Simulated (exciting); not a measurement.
Two BSE runs for the Nb L₃ edge of Nb2O5, space group C2/m. Run A: exciting, all-electron LAPW+lo, LDA, exchange and screened direct term (singlet BSE), 3×3×3 shifted k points, 45 conduction bands, |G+q| up to 3 bohr⁻¹ (2 in the exchange term), full RPA screening with nempty = 75, Lorentzian half width 0.83 eV. Run B has a fault in its input.

Energy from the Kohn–Sham onset, core level to the lowest empty state found on the meshes used; one zero for both, scaled to A's maximum:

| E (eV) | A | B |
| --- | --- | --- |
| -10.0 | 0.02 | 0.02 |
| -9.5 | 0.02 | 0.02 |
| -9.0 | 0.02 | 0.02 |
| -8.5 | 0.03 | 0.02 |
| -8.0 | 0.03 | 0.03 |
| -7.5 | 0.04 | 0.03 |
| -7.0 | 0.04 | 0.04 |
| -6.5 | 0.05 | 0.04 |
| -6.0 | 0.06 | 0.05 |
| -5.5 | 0.08 | 0.07 |
| -5.0 | 0.11 | 0.09 |
| -4.5 | 0.16 | 0.12 |
| -4.0 | 0.24 | 0.16 |
| -3.5 | 0.40 | 0.25 |
| -3.0 | 0.67 | 0.42 |
| -2.5 | 0.95 | 0.71 |
| -2.0 | 0.96 | 0.95 |
| -1.5 | 0.71 | 0.92 |
| -1.0 | 0.59 | 0.68 |
| -0.5 | 0.59 | 0.59 |
| 0.0 | 0.57 | 0.60 |
| 0.5 | 0.55 | 0.57 |
| 1.0 | 0.51 | 0.54 |
| 1.5 | 0.43 | 0.49 |
| 2.0 | 0.32 | 0.40 |
| 2.5 | 0.22 | 0.29 |
| 3.0 | 0.16 | 0.21 |
| 3.5 | 0.13 | 0.16 |
| 4.0 | 0.11 | 0.13 |
| 4.5 | 0.09 | 0.11 |
| 5.0 | 0.08 | 0.09 |
| 5.5 | 0.07 | 0.08 |
| 6.0 | 0.06 | 0.07 |
| 6.5 | 0.06 | 0.06 |
| 7.0 | 0.06 | 0.06 |
| 7.5 | 0.05 | 0.06 |
| 8.0 | 0.05 | 0.05 |
| 8.5 | 0.05 | 0.05 |
| 9.0 | 0.06 | 0.05 |
| 9.5 | 0.06 | 0.06 |
| 10.0 | 0.06 | 0.06 |
| 10.5 | 0.06 | 0.06 |
| 11.0 | 0.06 | 0.06 |
| 11.5 | 0.06 | 0.06 |
| 12.0 | 0.07 | 0.06 |
| 12.5 | 0.07 | 0.07 |
| 13.0 | 0.08 | 0.07 |
| 13.5 | 0.08 | 0.08 |
| 14.0 | 0.08 | 0.08 |
| 14.5 | 0.08 | 0.08 |
| 15.0 | 0.08 | 0.08 |
| 15.5 | 0.08 | 0.08 |
| 16.0 | 0.08 | 0.08 |
| 16.5 | 0.08 | 0.08 |
| 17.0 | 0.08 | 0.08 |
| 17.5 | 0.08 | 0.08 |
| 18.0 | 0.08 | 0.08 |
| 18.5 | 0.07 | 0.08 |
| 19.0 | 0.07 | 0.07 |
| 19.5 | 0.07 | 0.07 |
| 20.0 | 0.07 | 0.07 |
| 20.5 | 0.07 | 0.07 |
| 21.0 | 0.07 | 0.07 |
| 21.5 | 0.07 | 0.07 |
| 22.0 | 0.06 | 0.07 |
| 22.5 | 0.06 | 0.06 |
| 23.0 | 0.05 | 0.06 |
| 23.5 | 0.05 | 0.05 |
| 24.0 | 0.05 | 0.05 |

What most likely went wrong in run B?

The basis cutoff rgkmax is far too low (basis cutoff rgkmax from 6.5 to 4.5). Against run A the r.m.s. difference is 21 %. Moving the earlier curve by +0.4 eV leaves 2 %. The highest maximum lies at -1.8 eV (0.99), against -2.3 eV (1.00). The first bright state moves from -2.70 to -2.28 eV. The lowest bare transition of this run lies at 0.89 eV, against 0.46. A small basis shifts bands and core levels against each other. Other settings could leave a like mark; this is the change that was made.

Wall times in the study that this comes from, which may hold more runs than are used here (exciting, LDA, LAPW, Nb2O5, 7 atoms), all on 4 MPI ranks of Arm Neoverse V2, shared host:

| run | k-mesh | empty bands | runs | wall time |
| --- | --- | --- | --- | --- |
| SCF | 4×4×3 | – | 2 | 4.2 to 4.5 min each |
| core-level BSE | 3×3×3 | 45 | 1 | 22 min |
| SCF (altered settings) | 4×4×3 | – | 1 | 82 s |
| core-level BSE (altered settings) | 3×3×3 | 45 | 1 | 15 min |

Each time is that of one step. Some steps read the files of earlier runs, which need not all be listed here.

[Hosts, paths, dates, database ids (printed as entryN), source tags and the programs' standing remarks are cut or masked in the printed files.]
